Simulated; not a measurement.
# AlN (F-43m): V_N-V_Al, q = +2, part 2 of 2

One charge state (+2) of a complex in AlN (F-43m), run in a cell of 54 host atoms with 1 N and 1 Al taken out.

Plane-wave PAW DFT, r2SCAN; relaxation and single points of a defect supercell at fixed charge in a uniform background.

So far: Set-up; Relaxing the atoms, r2SCAN.

### Step 3. Single point

Level of this step: plane-wave PAW DFT, r2SCAN; single point of a charged defect supercell on the structure relaxed with r2SCAN; PAW set soft_1.

Defect states can disperse in a cell of this size, so the energy is taken again at a 2×2×2 shifted mesh, on the relaxed structure. This run also reports how far each state near the gap is spread, and the spin density at the nuclei.

The sampling is now a 2×2×2 shifted mesh.

File qp2_M2.point/input.yaml:

```yaml
crystal:
  checkpoint: "../qp2_M2.relax.run"
  host: checkpoint
total_charge: 2
basis:
  ecutwfc: 500
  xc_grid: 2
hamiltonian:
  xc: r2scan
  pseudopotentials: { kind: paw, paw: { folder: soft_1 } }
kpoints:
  mp_grid: { grid: [2, 2, 2], shift: [0.5, 0.5, 0.5] }
magnetization:
  spin_polarized: true
  initial_magnetization: 2
  spin_locking: { lock_magnetization: hard }
scf:
  occupations: { method: fermi_dirac, width: 0.01 }
  max_iter: 80
output:
  forces: true
  eigenvalues: true
  charged_corrections:
    epsilon: 4.64
    static_epsilon: 8.51
    defect_position: [0.375, 0.375, 0.541667]
  eigenstates: { localisation: true }
  populations: true
  efg: {}
checkpoint:
  read: "../qp2_M2.relax.run"
  write: "../qp2_M2.point.run"
  compress: false
  write_wavefunctions: false
  write_every: 100000
```

Run with:

```console
$ dft run input.yaml --threads 4 --pin off --max-ram 7536MiB --backend cpu --events-out ev --progress --plain --runs-dir out
```

Numbers of over 12 decimals in the logs are rounded to 6 here.

What it wrote:

```text
[...]
crystal.checkpoint: the structure is that of <dir>, a `relax` run, at its step 8: its result, under r2scan at a charge of 2 e; 52 atoms read, 0 with a starting moment; crystal.structure_sha256 for this input is
[...]
Crystal: 52 atoms, lattice volume = 563.102 Å³
Basis set: ecut = 500 eV, 14331 PW (Γ), exchange–correlation on 144×144×144 points (8 copies of the dense FFT grid, shifted against one another)
Bands: 156, of which v1, the nominal top of the filled ones, is band 103 counted from 1 (102 counted from 0)
Symmetry: 1 space group operations
[...]
k-points: 4 of 8 (time reversal used)
[...]
Stability of the state it starts from, as read at its close in the collinear treatment: not read, because the mixer in use, unlike msr1, does not test its closes by its own steps (another_mixer); its run was given moments
Starting moments: Σ|m| = 2 μB on 52 of 52 sites; this step starts from the density that it was given
[...]
SCF iter  13: F=-24146.809459 eV  HF=-24146.809459 eV  |F-HF|=1.21e-8  |Δ(HF+E_count)|=   3.81e-8  Δρ=1.14e-6 (↑9.00e-7 ↓1.14e-6)  dr2=2.35e-8  dr2_τ=1.28e-10  dr2_m=4.34e-10  M=2.000 μB ∫|m|=2.297 μB  ethr=3.62e-11  ⟨swp⟩=5.1  Hψ=3850  notcnv=0
SCF 1 converged in 13 iterations: F = -24146.809459 eV  dr2 = 2.35e-8
[...]
this state was not tested for a lower state beside it, because the mixer in use, unlike msr1, does not test its closes by its own steps (another_mixer; see scf.mixing.algorithm and scf.lower_state_search)
SCF converged after 13 iterations
Magnetization: 2.0000 μB (104.0000 up, 102.0000 down)
Absolute magnetization: 2.3003 μB (∫|ρ↑−ρ↓|, with the PAW one-centre terms)
[...]
Per-site moments (μB) at R_I (Å): [(1.5845448578510866e-5, 0.778203), (-0.000407253, 0.773380), (-0.000241865, 0.773380), [... 49 left out ...]
Free energy (F): -24146.809459 eV
[...]
Internal energy: -24146.809459 eV  (E = F + TS)
E sigma→0 (E₀):  -24146.809459 eV
Fermi energy:    7.281844 (↑ 7.497810, ↓ 7.281844) eV
[...]
--- Forces (eV/Å), atoms counted from 1 ---
  atom   1  Al     0.03822782     0.03804764     0.00922596
  atom   2  N     -0.06403053    -0.06419820    -0.02934214
  [... 7 atoms left out ...]
  atom  10  N      0.05482568    -0.05855879    -0.07702198
  [... 1 atom left out ...]
  atom  12  N     -0.09794960     0.04961001    -0.00588012
  [... 3 atoms left out ...]
  atom  16  N     -0.00244375    -0.03938640    -0.09468530
  [... 5 atoms left out ...]
  atom  22  N     -0.05688022     0.05445909    -0.07737816
  [... 1 atom left out ...]
  atom  24  N      0.04917663    -0.09775272    -0.00665441
  [... 2 atoms left out ...]
  atom  27  Al     0.06498099     0.06502813     0.09091014
  atom  28  N     -0.12166187    -0.12301238    -0.15270603
  [... 2 atoms left out ...]
  atom  31  Al     0.00640624     0.11388290    -0.00144821
  atom  32  N     -0.01126615    -0.02673103    -0.00947409
  [... 10 atoms left out ...]
  atom  43  Al     0.11417566     0.00693544    -0.00226968
  [... 9 atoms left out ...]
  max |Σ_I F_I| component: 2.12e-2 eV/Å
--- PAW observables at the nuclei: V_zz in 10²¹ V/m², potentials from the cell's mean, atoms counted from 1 ---
  [... 18 lines on atoms farther from the defect left out ...]
  atom  10  N  V_zz =    +1.011968   η = 0.8930   by run symmetry: allowed
            electrostatic potential = -515.651064 V   contact ρ = 1411.195769 e/Å³   contact ρ_s (e/Å³): all electrons -0.015719, valence -0.015644
  [... 2 lines on atoms farther from the defect left out ...]
  atom  12  N  V_zz =    +7.373263   η = 0.0249   by run symmetry: allowed
[...]
atom  16  N  V_zz =    +0.988310   η = 0.9021   by run symmetry: allowed
[...]
atom  22  N  V_zz =    +1.011761   η = 0.8918   by run symmetry: allowed
[...]
atom  24  N  V_zz =    +7.358996   η = 0.0248   by run symmetry: allowed
[...]
atom  27  Al V_zz =    +9.726093   η = 0.0053   by run symmetry: allowed
[...]
atom  28  N  V_zz =    +7.311092   η = 0.0179   by run symmetry: allowed
[...]
atom  31  Al V_zz =    +9.713806   η = 0.0280   by run symmetry: allowed
[...]
atom  32  N  V_zz =    +1.020368   η = 0.8864   by run symmetry: allowed
[...]
atom  43  Al V_zz =    +9.714012   η = 0.0281   by run symmetry: allowed
[...]
--- Charged-cell corrections in eV (Makov–Payne, q = +2.000 e, ε = 4.640 of the electrons, 8.510 with the ions) ---
[...]
E_corr1          = +2.170906  (monopole, q²α_M/2εL)
  F Makov-Payne    = n/a  (the rows are of the electrons' constant alone; dft place-levels tells what screens the charge)
[...]
--- Band table (eV; the first three rows and the last of 8) ---
[...]
[... further k-points left out ...]
--- Löwdin populations: 52 sites ---
  site symbol       q [e]    m [muB]
     0     Al      1.8625     0.0002
     1      N      6.0279    -0.0001
  [... 7 atoms left out ...]
     9      N      6.0288    -0.0003
  [... 1 atom left out ...]
    11      N      5.8216     0.6386
  [... 3 atoms left out ...]
    15      N      6.0295    -0.0005
  [... 5 atoms left out ...]
    21      N      6.0288    -0.0004
  [... 1 atom left out ...]
    23      N      5.8221     0.6374
  [... 2 atoms left out ...]
    26     Al      1.8216    -0.0083
    27      N      5.8194     0.6458
  [... 2 atoms left out ...]
    30     Al      1.8194    -0.0080
    31      N      6.0284    -0.0000
  [... 10 atoms left out ...]
    42     Al      1.8193    -0.0080
  [... 9 atoms left out ...]
  spilling = 0.007999 (of n_electrons = 206.000000)
```

Run time: 3.3 min. Hardware: 4 threads of Arm Neoverse N1, shared host; peak memory 2.8 GiB; 13 min of CPU time.

Under r2SCAN at a 2×2×2 shifted mesh the largest force component on this structure is 0.16 eV/Å, so it isn't at rest in these settings.

From eigenstates.tsv, first k-point; energies on the run's zero. The participation number counts the atoms that a state is spread over, of 52; bands count from 0.

| spin | band | energy (eV) | occupation | participation | largest share on | share |
| --- | --- | --- | --- | --- | --- | --- |
| down | 96 | 5.857 | 1.00 | 25.4 | N8 | 0.07 |
| down | 97 | 5.907 | 1.00 | 23.3 | N28 | 0.10 |
| down | 98 | 6.001 | 1.00 | 21.8 | N34 | 0.08 |
| down | 99 | 6.121 | 1.00 | 24.0 | N50 | 0.08 |
| down | 100 | 6.172 | 1.00 | 19.1 | N28 | 0.09 |
| down | 101 | 6.664 | 1.00 | 6.0 | N24 | 0.25 |
| down | 102 | 7.940 | 0.00 | 4.1 | N28 | 0.47 |
| down | 103 | 8.151 | 0.00 | 3.7 | N12 | 0.36 |
| down | 104 | 8.708 | 0.00 | 9.4 | Al31 | 0.18 |
| down | 105 | 11.032 | 0.00 | 33.2 | Al27 | 0.06 |
| down | 106 | 11.240 | 0.00 | 31.1 | Al31 | 0.07 |
| up | 98 | 5.857 | 1.00 | 24.8 | N50 | 0.09 |
| up | 99 | 5.881 | 1.00 | 22.4 | N14 | 0.09 |
| up | 100 | 6.047 | 1.00 | 22.8 | N48 | 0.08 |
| up | 101 | 6.078 | 1.00 | 17.7 | N28 | 0.17 |
| up | 102 | 6.134 | 1.00 | 14.3 | N28 | 0.19 |
| up | 103 | 6.313 | 1.00 | 8.9 | N24 | 0.20 |
| up | 104 | 8.671 | 0.00 | 8.4 | Al31 | 0.19 |
| up | 105 | 11.017 | 0.00 | 33.5 | Al27 | 0.06 |
| up | 106 | 11.226 | 0.00 | 31.1 | Al31 | 0.07 |
| up | 107 | 11.338 | 0.00 | 31.7 | Al27 | 0.09 |
| up | 108 | 11.646 | 0.00 | 27.8 | Al27 | 0.13 |

Under r2SCAN at the first k-point of a 2×2×2 shifted mesh, the highest filled state is spin down, spread over 6 of 52 atoms, and the lowest empty one, 1.28 eV above it, is spin down, spread over 4 of 52 atoms.

Löwdin populations of the atoms near the centre, and their excess over far atoms of the same element, which can also hold differences between inequivalent host sites (the log counts sites from 0):

| atom | distance from the centre (Å) | electrons | excess |
| --- | --- | --- | --- |
| N12 | 2.55 | 5.822 | -0.207 |
| N24 | 2.55 | 5.822 | -0.206 |
| N28 | 2.59 | 5.819 | -0.209 |
| Al27 | 2.70 | 1.822 | -0.039 |
| Al31 | 2.70 | 1.819 | -0.042 |
| Al43 | 2.71 | 1.819 | -0.042 |
| N10 | 3.22 | 6.029 | 0.000 |
| N22 | 3.22 | 6.029 | 0.000 |

The largest moments in the atoms' spheres: N28 0.43, N12 0.42, N24 0.42, N34 0.06, N46 0.06, N52 0.06 μB.

Contact couplings A = (2/3) μ0 ge μB gN μN ρs / (2S h), for each element's most abundant magnetic isotope:

| atom | isotope | distance from the centre (Å) | contact spin density (e/Å³) | A (MHz) |
| --- | --- | --- | --- | --- |
| N12 | 14N | 2.55 | 0.755 | 18.1 |
| N24 | 14N | 2.55 | 0.754 | 18.0 |
| N28 | 14N | 2.59 | 0.734 | 17.6 |
| Al25 | 27Al | 3.88 | -0.149 | -12.8 |
| Al7 | 27Al | 3.86 | -0.146 | -12.6 |
| Al19 | 27Al | 3.87 | -0.146 | -12.6 |
| Al33 | 27Al | 3.25 | -0.137 | -11.8 |
| Al45 | 27Al | 3.26 | -0.137 | -11.8 |
| Al11 | 27Al | 3.24 | -0.132 | -11.4 |
| Al23 | 27Al | 3.24 | -0.132 | -11.4 |

From the caveats of place-levels on the r2SCAN run of this state at a 2×2×2 shifted mesh, each cut to its opening words:

- charge +2 (2 μB): it parts from the run that its charge is read beside by 2 carriers, of which the mean alone is read, by its potential at epsilon 4.64, taken for that of held [...]
- charge +2 (2 μB): its alignment with the host at atomic sites is doubtful: the mean over the far sites moves by -0.0603 eV from their farther parts to their nearer, more than [...]
- charge +2 (2 μB): its displacements don't fall off away from the defect: farther atoms stand 0.01 Å off the host's places
- charge +2 (2 μB): flagged: stability check not made

### Step 4. Results

| Item | Value |
| --- | --- |
| charge | +2 |
| total moment | 2.00 μB, locked in the input |
| energy gained in the first finished relaxation of this state as set up | 3.41 eV, from the randomly displaced start |
| largest displacement from the ideal sites | 0.35 Å |
| atoms nearest to the centre | N 2.55, N 2.55, N 2.59, Al 2.70, Al 2.70, Al 2.71 Å |
| correction by place-levels, image charge and alignment (r2SCAN) | 0.06 eV |
| highest filled state at the first k-point | spin down, spread over 6 of 52 atoms |
| lowest empty state at the first k-point | 1.28 eV above it, spin down, spread over 4 of 52 atoms |
| largest moment in an atom's sphere | 0.43 μB on N28; 2 others come within a tenth of that |

At charge +2 the cell relaxes by 3.41 eV from its start (a figure that depends in part on that start) in its first finished relaxation; after the last one (r2SCAN) atoms stand up to 0.35 Å from the ideal sites; at the first k-point the highest filled state is spread over 6 of 52 atoms and the lowest empty one lies 1.28 eV above it. place-levels (r2SCAN) holds charge +2 at 2 μB (lowest) and 0 μB (0.55 eV over the lowest), and puts (+2/+1) at 0.70 eV above the valence top, with a gap of 3.92 eV. The energy fell by 3.407 eV from the randomly displaced start; against the sites as typed, Al27 ends farthest off, by 0.35 Å, once the mean shift is taken out. Against a neutral run at the same places, place-levels reads the difference in charge as narrow (1.24 Å where it is widest against the cell, wide from 1.31 Å); the carrier so read can be that of either run. What this leaves open: r2SCAN makes the gap too small and tends to spread out bound carriers; force components of up to 0.16 eV/Å remain in a run at the final settings.

[Logs are printed without paths, hosts, clocks, repeated set-up lines and the standing remarks that a program may print on its own settings, such as how far it seeks lower states.]

[Hosts, paths, dates, database ids (printed as entryN), source tags and the programs' standing remarks are cut or masked in the printed files.]

[A defect's name tells the site on which it was built; relaxed atoms can leave that site.]

[For some hosts the program warned that the k-mesh of the response run may be too coarse for force constants and the static dielectric constant; such warnings are not shown here.]
